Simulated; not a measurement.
# FeS2 (Marcasite): a sound gap and some common mistakes

Aim: a reference run on FeS2 (Marcasite), then inputs with one mistake each.

Method: DFT, PBE, plane waves, PAW.

In doubt: too few empty bands were carried (step 3), so the values of those runs are not to be relied on.

**1. The starting structure**

The structure is orthorhombic, space group Pnnm (No. 58). Conventional cell: a = 4.445 Å, b = 5.425 Å, c = 3.386 Å, α = 90.00°, β = 90.00°, γ = 90.00°. Fe has 6 S at 2.24 to 2.25 Å nearest. S has 1 S at 2.21 Å and 3 Fe at 2.24 to 2.25 Å nearest. Farther neighbours and most contacts between anions are not listed.

The cell and positions come from the Crystallography Open Database and are kept as given unless a step says otherwise. The default PAW set here is soft_2. Its files were made with PBE.

**2. The sound run: PBE bands**

Levels along a band path, at the cheap level, show where the edges lie and whether the meshes to come will hold them.

The input, input.yaml:

```yaml
crystal:
  lattice:
    - [4.4446, 0.0, 0.0]
    - [0.0, 5.4246, 0.0]
    - [0.0, 0.0, 3.3864]
  atoms:
    - { symbol: Fe, position: [0.0, 0.0, 0.0] }
    - { symbol: Fe, position: [0.5, 0.5, 0.5] }
    - { symbol: S, position: [0.2004, 0.3787, 0.0] }
    - { symbol: S, position: [0.7996, 0.6213, 0.0] }
    - { symbol: S, position: [0.7004, 0.1213, 0.5] }
    - { symbol: S, position: [0.2996, 0.8787, 0.5] }
kpoints:
  mp_grid: { grid: [6, 4, 8] }
  band_path:
    path:
      - [[0.0, 0.0, 0.0], [0.5, 0.0, 0.0], [0.5, 0.5, 0.0], [0.0, 0.5, 0.0], [0.0, 0.0, 0.0], [0.0, 0.0, 0.5], [0.5, 0.0, 0.5], [0.5, 0.5, 0.5], [0.0, 0.5, 0.5], [0.0, 0.0, 0.5]]
      - [[0.5, 0.0, 0.0], [0.5, 0.0, 0.5]]
      - [[0.0, 0.5, 0.0], [0.0, 0.5, 0.5]]
      - [[0.5, 0.5, 0.0], [0.5, 0.5, 0.5]]
    npoints: 10
hamiltonian:
  xc: pbe
scf:
  occupations: { method: fermi_dirac, width: 0.02 }
  n_extra_bands: 6
output:
  eigenvalues: true
  write_density: true
  write_potential: true
  elf: true
  volumetric_format: npy
```

The run is started by

```bash
$ dft run input.yaml --threads 3 --pin off --max-ram 92160MiB --backend cuda --events-out ev --progress --plain --runs-dir out --devices 1 --max-vram 13GiB
```

Numbers of over 12 decimals in the logs are rounded to 6 here.

Output:

```text
scf.n_extra_bands = 6 over 28 filled bands (N_el = 56.0): the run solves 34 bands
GPUs: using 1 of 1 available (devices: 1).
Engine: dft, x86_64-unknown-linux-gnu
Pseudopotentials: kind: paw
Pseudopotential: Fe, paw, valence charge 16, recommended cutoff 420 eV (normal), Fe.paw
Pseudopotential: S, paw, valence charge 6, recommended cutoff 420 eV (normal), S.paw
Functional definition: PBE
  parameter kappa = 0.804
  parameter beta = 0.066725
  exchange = pbe_x(kappa = kappa, mu = beta*pi^2/3)
  correlation = pbe_c(beta = beta)
device memory: the entry about to start is reckoned to put 2.6 GiB on a device that reports 49.7 GiB free (of which the cap on the GPU budget leaves the run 13.0 GiB)
GPU FFT provider: cuFFT
GPU libraries: cuBLAS 13.8.2, cuFFT 12.4.0, cuSOLVER 12.3.4
Crystal: 6 atoms, lattice volume = 81.647 Å³
Basis set: ecut = 420 eV, 1607 PW (Γ)
Bands: 34, of which v1, the nominal top of the filled ones, is band 28 counted from 1 (27 counted from 0)
Symmetry: 8 space group operations
Space group: Pnnm (ITA 58), of the structure as read, at distance tolerance 4.3e-5 Å
k-points: 60 of 192
Non-local potential: Fe, projectors of the file, l = 0: 3, l = 1: 2, l = 2: 3, l = 3: 1
Non-local potential: S, projectors of the file, l = 0: 2, l = 1: 2, l = 2: 2
PAW form: soft (Blöchl's): semilocal exchange-correlation on the pseudo side does not see the compensation charge
PAW one-centre angular grid: Fe, 590 points (default); XC on 64 Gauss nodes
PAW one-centre angular grid: S, 110 points (default); XC on 64 Gauss nodes
Initial density: superposition of atomic densities (neutral atoms: chi_scale 0, normalization atom), corrected by the library's trained network
Initial wavefunctions: pseudopotential atomic-orbital guess
GPU buffer pool allocated for 28800 grid points (all kernels)
GPU transforms: local potential and band sums: pruned to the plane-wave sphere, on 30×40×24
Functional: x = pbe(κ = 0.804, μ = 0.219515), c = pbe(β = 0.066725)
SCF iter   1: F=—  HF=-12572.392435 eV  |F-HF|=—  |Δ(HF+E_count)|=         —  Δρ=6.00e-3  dr2=9.20e-3  ethr=1.77e-3  ⟨swp⟩=7.0  Hψ=8810  notcnv=0
preconditioner: auto → Resta (q_TF=auto, 2.562 Å⁻¹)  ε∞=13.1  [insulator: Δε(μ)=0.901 eV  Ē_g=7.460 eV  σ=0.020 eV  W_gap=1.00  n_scr=20 (ndim 8)  ℏωp=26.0 eV  f_vac=0.000  D(μ)=0.00/eV (n_scr^D=0)  ε∞_Penn≈13.1]
SCF iter   2: F=—  HF=-12572.389325 eV  |F-HF|=—  |Δ(HF+E_count)|=   3.11e-3  Δρ=2.95e-3  dr2=2.34e-3  ethr=1.64e-5  ⟨swp⟩=2.0  Hψ=3905  notcnv=0  defer=46
SCF iter   3: F=—  HF=-12572.389543 eV  |F-HF|=—  |Δ(HF+E_count)|=   2.18e-4  Δρ=5.15e-4  dr2=1.59e-4  ethr=4.17e-6  ⟨swp⟩=2.1  Hψ=3154  notcnv=0  defer=46
SCF iter   4: F=—  HF=-12572.389654 eV  |F-HF|=—  |Δ(HF+E_count)|=   1.12e-4  Δρ=1.07e-4  dr2=7.82e-6  ethr=2.85e-7  ⟨swp⟩=2.5  Hψ=3017  notcnv=0  defer=46
SCF iter   5: F=—  HF=-12572.389705 eV  |F-HF|=—  |Δ(HF+E_count)|=   5.11e-5  Δρ=4.24e-5  dr2=1.33e-6  ethr=1.40e-8  ⟨swp⟩=2.3  Hψ=3310  notcnv=0  defer=46
SCF iter   6: F=-12572.389705 eV  HF=-12572.389705 eV  |F-HF|=1.55e-8  |Δ(HF+E_count)|=   2.81e-7  Δρ=1.03e-5  dr2=6.46e-8  ethr=1.79e-10  ⟨swp⟩=3.7  Hψ=6440  notcnv=0
SCF 1 converged in 6 iterations: F = -12572.389705 eV  dr2 = 6.46e-8
[...]
device memory: the entry about to start is reckoned to put 1.4 GiB on a device that reports 49.6 GiB free (of which the cap on the GPU budget leaves the run 13.0 GiB)
NSCF: frozen V_eff on 124 k-points
SCF converged after 6 iterations
Free energy (F): -12572.389705 eV
Harris-Foulkes:  -12572.389705 eV  (|F-HF|=1.55e-8)
Internal energy: -12572.389705 eV  (E = F + TS)
E sigma→0 (E₀):  -12572.389705 eV
Fermi energy:    12.937953 eV
--- Per-component energies (eV) ---
  E_band       = -491.534316
  E_kinetic    = 1145.363928
  E_local      = -6164.921234  (includes V_loc(G=0)·N_el)
  E_nonlocal   = 541.103174
  E_hartree    = 2629.033694
  E_xc         = -629.756848
  E_vxc        = -661.418741  (∫ρ·V_xc dr)
  E_paw        = -5128.977383  (= ΣΔE_a)
  E_vpaw       = -609.748309  (= ΣTr[D̂ρ^β])
  E_aug_tail   = 0.001691  (compensation charges beyond the density's cutoff)
  E_ewald      = -4964.236727
  E_smearing   = -0.000000  (= −TS)
  E_closure    = -0.000000  (closes the sum)
  Σ components = -12572.389705   (vs F -12572.389705, Δ=0.00e0)
--- Band table (eV; the first three rows and the last of 60) ---
  k-point 0: bands = [... 24 lower, 11.5337, 11.7620, 11.7988, 11.9850, 13.7292, 13.9237, 15.2877, 15.5774, ... 2 higher]
  k-point 1: bands = [... 24 lower, 11.6653, 11.6970, 12.1249, 12.1391, 13.9506, 13.9689, 15.0359, 15.3570, ... 2 higher]
  k-point 2: bands = [... 24 lower, 11.5639, 11.5735, 12.3233, 12.4350, 14.0617, 14.1628, 14.2041, 14.9665, ... 2 higher]
  k-point 59: bands = [... 24 lower, 11.8952, 11.8952, 12.1649, 12.1649, 14.1786, 14.1786, 14.5469, 14.5469, ... 2 higher]
```

The job ended after 15 s (1 × NVIDIA H100 80GB HBM3 (shared by 6 runs) with 3 threads of AMD EPYC 7R13 (Zen 3), shared host; peak memory 0.98 GiB; 6.1 s of CPU time).

Reading the cycles: dr2 is the Hartree energy of the density residual (eV), the measure of convergence; HF is the Harris–Foulkes estimate of the energy, which meets the free energy F at convergence.

This step gave:

```
filled bands         : 28
gap                  : 0.8390 eV
valence top at       : k = (0.400, 0.000, 0.000)
conduction bottom at : T
least direct gap     : 1.162 eV
```

The gap is indirect, with the least direct gap 0.32 eV higher.

**3. Faulty input 1**

input.yaml, the sections that differ from step 2:

```yaml
kpoints:
  mp_grid: { grid: [6, 4, 8] }
  band_path:
    path:
      - [0.0, 0.0, 0.0]
      - [0.5, 0.0, 0.0]
      - [0.5, 0.5, 0.0]
      - [0.0, 0.5, 0.0]
      - [0.0, 0.0, 0.5]
      - [0.5, 0.0, 0.5]
      - [0.5, 0.5, 0.5]
      - [0.0, 0.5, 0.5]
      - [0.4, 0.0, 0.0]
      - [0.0, -0.5, 0.375]
    npoints: 1
scf:
  occupations: { method: fermi_dirac, width: 2.5 }
  n_extra_bands: 20
output:
  eigenvalues: true
# crystal, hamiltonian: as in step 2
```

Output:

```text
[...]
GPUs: using 1 of 1 available (devices: 1).
[...]
GPU FFT provider: cuFFT
GPU libraries: cuBLAS 13.8.2, cuFFT 12.4.0, cuSOLVER 12.3.4
Crystal: 6 atoms, lattice volume = 81.647 Å³
Basis set: ecut = 420 eV, 1607 PW (Γ)
Bands: 48, of which v1, the nominal top of the filled ones, is band 28 counted from 1 (27 counted from 0)
[... 1 set-up line left out ...]
[...]
k-points: 60 of 192
[...]
GPU buffer pool allocated for 28800 grid points (all kernels)
[...]
SCF iter   1: F=—  HF=-12608.158999 eV  |F-HF|=—  |Δ(HF+E_count)|=         —  Δρ=6.46e-2  dr2=2.53e0  ethr=1.77e-3  ⟨swp⟩=6.4  Hψ=12793  notcnv=0
[...]
SCF iter   9: F=-12607.693029 eV  HF=-12607.693029 eV  |F-HF|=3.64e-11  |Δ(HF+E_count)|=   7.00e-8  Δρ=2.90e-6  dr2=5.09e-9  ethr=1.79e-10  ⟨swp⟩=2.3  Hψ=5865  notcnv=0
WARN: the bands leave out some 2.295e-2 electrons a cell, over the threshold 1e-3 (by scf.eigensolver.empty_state_threshold): the first level above them, at 25.8446 eV, would hold 1.375e-2 of 2 at k-index 25, k = (0.1667, -0.5000, 0.0000) — raise scf.n_extra_bands (try 87 bands in all)
SCF 1 converged in 9 iterations: F = -12607.693029 eV  dr2 = 5.09e-9
[...]
NSCF: frozen V_eff on 10 k-points
SCF converged after 9 iterations
Free energy (F): -12607.693029 eV
[...]
Internal energy: -12542.072360 eV  (E = F + TS)
E sigma→0 (E₀):  -12574.882694 eV
Entropy (-TS):   -65.620669 eV (-10936.778 meV/atom)
Fermi energy:    13.411691 eV
[...]
--- Band table (eV; the first three rows and the last of 60) ---
  k-point 0: bands = [... 24 lower, 11.1096, 11.2972, 11.3162, 11.6230, 13.6263, 13.9590, 15.4072, 15.5669, ... 16 higher]
  k-point 1: bands = [... 24 lower, 11.1941, 11.2686, 11.7803, 11.8106, 13.6895, 14.0395, 14.9622, 15.2324, ... 16 higher]
  k-point 2: bands = [... 24 lower, 11.0977, 11.1474, 11.9180, 12.0016, 13.8074, 13.9108, 14.0841, 14.8817, ... 16 higher]
  k-point 59: bands = [... 24 lower, 11.5100, 11.5100, 11.5920, 11.5920, 14.2398, 14.2398, 14.4687, 14.4687, ... 16 higher]
```

Wall time 9.9 s (1 × NVIDIA H100 80GB HBM3 (shared by 6 runs) with 3 threads); peak memory 0.95 GiB.

It printed:

```
Fermi energy     : 13.41 eV
gap              : 0.6674 eV
least direct gap : 1.362 eV
```

Q: What is wrong here?

The run ended normally, though the input holds a fault or crude settings.

The fault: smearing of electronvolts. Such a width moves electrons across the gap and changes the density. The gap by band count reads 0.67 eV against 0.84 eV.

**4. Faulty input 2**

input.yaml, as its differences from that of step 3:

```diff
@@ -30,4 +30,5 @@
 scf:
-  occupations: { method: fermi_dirac, width: 2.5 }
-  n_extra_bands: 20
+  occupations: { method: fixed }
+  n_extra_bands: 6
+  max_iter: 3
 output:
```

Output:

```text
scf.n_extra_bands = 6 over 28 filled bands (N_el = 56.0): the run solves 34 bands
GPUs: using 1 of 1 available (devices: 1).
[... 9 set-up lines left out ...]
device memory: the entry about to start is reckoned to put 2.6 GiB on a device that reports 60.8 GiB free (of which the cap on the GPU budget leaves the run 13.0 GiB)
GPU FFT provider: cuFFT
GPU libraries: cuBLAS 13.8.2, cuFFT 12.4.0, cuSOLVER 12.3.4
Crystal: 6 atoms, lattice volume = 81.647 Å³
Basis set: ecut = 420 eV, 1607 PW (Γ)
Bands: 34, of which v1, the nominal top of the filled ones, is band 28 counted from 1 (27 counted from 0)
[... 2 set-up lines left out ...]
k-points: 60 of 192
[... 7 set-up lines left out ...]
GPU buffer pool allocated for 28800 grid points (all kernels)
GPU transforms: local potential and band sums: pruned to the plane-wave sphere, on 30×40×24
[... 1 set-up line left out ...]
SCF iter   1: F=—  HF=-12572.392916 eV  |F-HF|=—  |Δ(HF+E_count)|=         —  Δρ=6.01e-3  dr2=8.55e-3  ethr=1.77e-3  ⟨swp⟩=7.6  Hψ=20985  notcnv=0
preconditioner: auto → Resta (q_TF=auto, 2.562 Å⁻¹)  ε∞=13.1  [insulator: Δε(μ)=0.901 eV  Ē_g=7.460 eV  n_scr=20 (ndim 8)  ℏωp=26.0 eV  f_vac=0.000  ε∞_Penn≈13.1]
SCF iter   2: F=—  HF=-12572.389689 eV  |F-HF|=—  |Δ(HF+E_count)|=   3.23e-3  Δρ=3.26e-3  dr2=3.11e-3  ethr=1.53e-5  ⟨swp⟩=4.0  Hψ=11404  notcnv=0
SCF iter   3: F=—  HF=-12572.390818 eV  |F-HF|=—  |Δ(HF+E_count)|=   1.13e-3  Δρ=3.99e-3  dr2=1.17e-2  ethr=5.55e-6  ⟨swp⟩=4.1  Hψ=12148  notcnv=0  recentre
Error: did not converge after 3 iterations: dr2 = 1.17e-2 (threshold 1.00e-7), under the density mixer `msr1`, which `scf.mixing.algorithm: auto` chose by the deck's other keys (type `scf.mixing.algorithm: msr1` to keep it); at k-index 13, counted from 0 in this SCF's own list of k-points, the highest band that the last eigensolve's fill by count filled, 12.262991 eV, and the lowest that it left empty, 13.428237 eV,  [...]
```

Wall time 8.3 s (1 × NVIDIA H100 80GB HBM3 (shared by 6 runs) with 3 threads); peak memory 0.92 GiB.

**Question.** What is the fault?

No converged result was reached; the numbers in the log don't describe the system.

The program's message: “Error: did not converge after 3 iterations: dr2 = 1.17e-2 (threshold 1.00e-7), under the density mixer `msr1`, which `scf.mixing.algorithm: auto` chose by the deck's other keys (type `scf.mixing.algor …”

The fault: too few SCF iterations. The loop ends before the density is self-consistent.

**5. Faulty input 3**

input.yaml, as its differences from that of step 4:

```diff
@@ -30,6 +30,7 @@
 scf:
-  occupations: { method: fixed }
+  occupations: { method: fermi_dirac, width: 0.05 }
   n_extra_bands: 6
-  max_iter: 3
+  max_iter: 60
 output:
   eigenvalues: true
+total_charge: -1
```

Output:

```text
[...]
GPUs: using 1 of 1 available (devices: 1).
[...]
GPU FFT provider: cuFFT
GPU libraries: cuBLAS 13.8.2, cuFFT 12.4.0, cuSOLVER 12.3.4
Crystal: 6 atoms, lattice volume = 81.647 Å³
Basis set: ecut = 420 eV, 1607 PW (Γ)
Bands: 35, of which v1, the nominal top of the filled ones, is band 29 counted from 1 (28 counted from 0)
[... 1 set-up line left out ...]
[...]
k-points: 60 of 192
[...]
GPU buffer pool allocated for 28800 grid points (all kernels)
[...]
SCF iter   1: F=—  HF=-12564.802850 eV  |F-HF|=—  |Δ(HF+E_count)|=         —  Δρ=2.76e-1  dr2=6.27e1  ethr=1.77e-3  ⟨swp⟩=7.2  Hψ=9365  notcnv=0
[...]
SCF iter  10: F=-12558.653565 eV  HF=-12558.653565 eV  |F-HF|=5.17e-10  |Δ(HF+E_count)|=   3.83e-8  Δρ=4.22e-6  dr2=7.56e-9  ethr=1.75e-10  ⟨swp⟩=2.8  Hψ=5273  notcnv=0
SCF 1 converged in 10 iterations: F = -12558.653565 eV  dr2 = 7.56e-9
[...]
SCF converged after 10 iterations
Free energy (F): -12558.653565 eV
[...]
Internal energy: -12558.607972 eV  (E = F + TS)
E sigma→0 (E₀):  -12558.630769 eV
Entropy (-TS):   -0.045593 eV (-7.599 meV/atom)
Fermi energy:    13.985718 eV
[...]
--- Band table (eV; the first three rows and the last of 60) ---
  k-point 0: bands = [... 25 lower, 12.0588, 12.0873, 12.2629, 13.6867, 14.2347, 15.2868, 15.8054, 16.0769, ... 2 higher]
  k-point 1: bands = [... 25 lower, 11.9833, 12.3870, 12.4194, 13.9929, 14.2704, 15.1577, 15.5736, 15.6075, ... 2 higher]
  k-point 2: bands = [... 25 lower, 11.8344, 12.6363, 12.7464, 14.3426, 14.3459, 14.4212, 15.1797, 15.2339, ... 2 higher]
  k-point 59: bands = [... 25 lower, 12.1286, 12.5160, 12.5160, 14.2308, 14.2308, 14.7558, 14.7558, 15.2753, ... 2 higher]
```

Wall time 8.3 s (1 × NVIDIA H100 80GB HBM3 (shared by 6 runs) with 3 threads); peak memory 0.95 GiB.

It printed:

| Quantity | Value |
| --- | --- |
| Fermi energy | 13.99 eV |

**Question.** What is the fault?

The run ended normally, though the input holds a fault or crude settings.

The fault: a charged cell. The added or removed charge fills or empties states, and the cell is no longer the neutral crystal; it is another system.

**6. Faulty input 4**

input.yaml, as its differences from that of step 5:

```diff
@@ -30,3 +30,3 @@
 scf:
-  occupations: { method: fermi_dirac, width: 0.05 }
+  occupations: { method: fermi_dirac, width: 0.02 }
   n_extra_bands: 6
@@ -35,2 +35,3 @@
   eigenvalues: true
-total_charge: -1
+basis:
+  ecutwfc: 80
```

Output:

```text
Warning: basis.ecutwfc = 80 eV is below the records' recommended 420 eV, and the density's cutoff is lower with it unless basis.ecutrho_ratio is high enough to keep the records' density cutoff: compare with a run at a higher cutoff
Warning: basis.ecutrho_ratio 4 (ecutrho = 320 eV, dense FFT grid 15×16×10): the grid does not resolve the core-correction charge of S (measure 3.36 e/Å^2.5), Fe (0.43); warned from 0.08. The energy and each atom's force then go with where the atoms sit on the grid: [figures from the program's tests cut] If this deck is also warned that a cutoff or its ratio is below what is recommended, mend that before anything belo [...]
[...]
GPUs: using 1 of 1 available (devices: 1).
[...]
GPU FFT provider: cuFFT
GPU libraries: cuBLAS 13.8.2, cuFFT 12.4.0, cuSOLVER 12.3.4
Crystal: 6 atoms, lattice volume = 81.647 Å³
Basis set: ecut = 80 eV, 125 PW (Γ)
Bands: 34, of which v1, the nominal top of the filled ones, is band 28 counted from 1 (27 counted from 0)
[... 1 set-up line left out ...]
[...]
k-points: 60 of 192
[...]
GPU buffer pool allocated for 2400 grid points (all kernels)
GPU transforms: local potential and band sums: the whole-box path, slower on large boxes, on 15×15×9 (no pruned transform is built for box sides of 9 points)
[...]
SCF iter   1: F=—  HF=-12113.214010 eV  |F-HF|=—  |Δ(HF+E_count)|=         —  Δρ=1.27e0  dr2=1.07e3  ethr=1.77e-3  ⟨swp⟩=3.9  Hψ=12462  notcnv=0
[...]
SCF iter   9: F=-11241.705488 eV  HF=-11241.705488 eV  |F-HF|=1.09e-9  |Δ(HF+E_count)|=   1.18e-7  Δρ=1.98e-6  dr2=2.58e-9  ethr=1.79e-10  ⟨swp⟩=2.0  Hψ=3651  notcnv=0
SCF 1 converged in 9 iterations: F = -11241.705488 eV  dr2 = 2.58e-9
[...]
SCF converged after 9 iterations
Free energy (F): -11241.705488 eV
[...]
Internal energy: -11241.702654 eV  (E = F + TS)
E sigma→0 (E₀):  -11241.704071 eV
Entropy (-TS):   -0.002835 eV (-0.472 meV/atom)
Fermi energy:    21.039283 eV
[...]
--- Band table (eV; the first three rows and the last of 60) ---
  k-point 0: bands = [... 24 lower, 19.0526, 20.4286, 20.5358, 21.4018, 22.1700, 22.5748, 22.8298, 23.3130, ... 2 higher]
  k-point 1: bands = [... 24 lower, 18.5311, 19.0334, 19.7767, 20.8808, 21.9724, 21.9854, 22.8481, 23.0552, ... 2 higher]
  k-point 2: bands = [... 24 lower, 17.9474, 18.5658, 19.1674, 19.9946, 21.8778, 22.3810, 22.4667, 23.1407, ... 2 higher]
  k-point 59: bands = [... 24 lower, 19.7219, 19.7219, 21.4057, 21.4057, 22.0677, 22.0677, 23.3291, 23.3291, ... 2 higher]
```

It took 8.9 s on 1 × NVIDIA H100 80GB HBM3 (shared by 6 runs) with 3 threads; peak memory 0.9 GiB.

It printed:

| Item | Value |
| --- | --- |
| Fermi energy | 21.04 eV |
| gap | -2.507 eV |
| least direct gap | 0.05090 eV |

**Question.** What is wrong here?

The run ended normally, though the input holds a fault or crude settings.

The fault: cutoff far too low. The basis can't hold the pseudo-orbitals, so levels and energy are far off. The gap by band count reads -2.51 eV (the bands overlap) against 0.84 eV.

**7. Results**

| Item | Value |
| --- | --- |
| sound run | gap 0.84 eV |
| smearing of electronvolts | converged, gap 0.67 eV |
| too few SCF iterations | not converged |
| a charged cell | converged |
| cutoff far too low | converged, gap -2.51 eV |

2 of the 4 faulty inputs ran to the end and printed a gap: a normal exit is no proof of a sound input, and warnings, forces and pressure in the log are worth a look.

[Paths, hosts, dates, memory and timing lines, banners, echoed tables and standing remarks are left out of the program output.]

[Logs are printed without paths, hosts, clocks, repeated set-up lines and the standing remarks that a program may print on its own settings, such as how far it seeks lower states.]

[Runs of the session that timed out or met a known fault of the program may be left out.]

[Cells called generated may have been cut or substituted from an entry of the Crystallography Open Database or the Materials Project.]

[Hosts, paths, dates, database ids (printed as entryN), source tags and the programs' standing remarks are cut or masked in the printed files.]
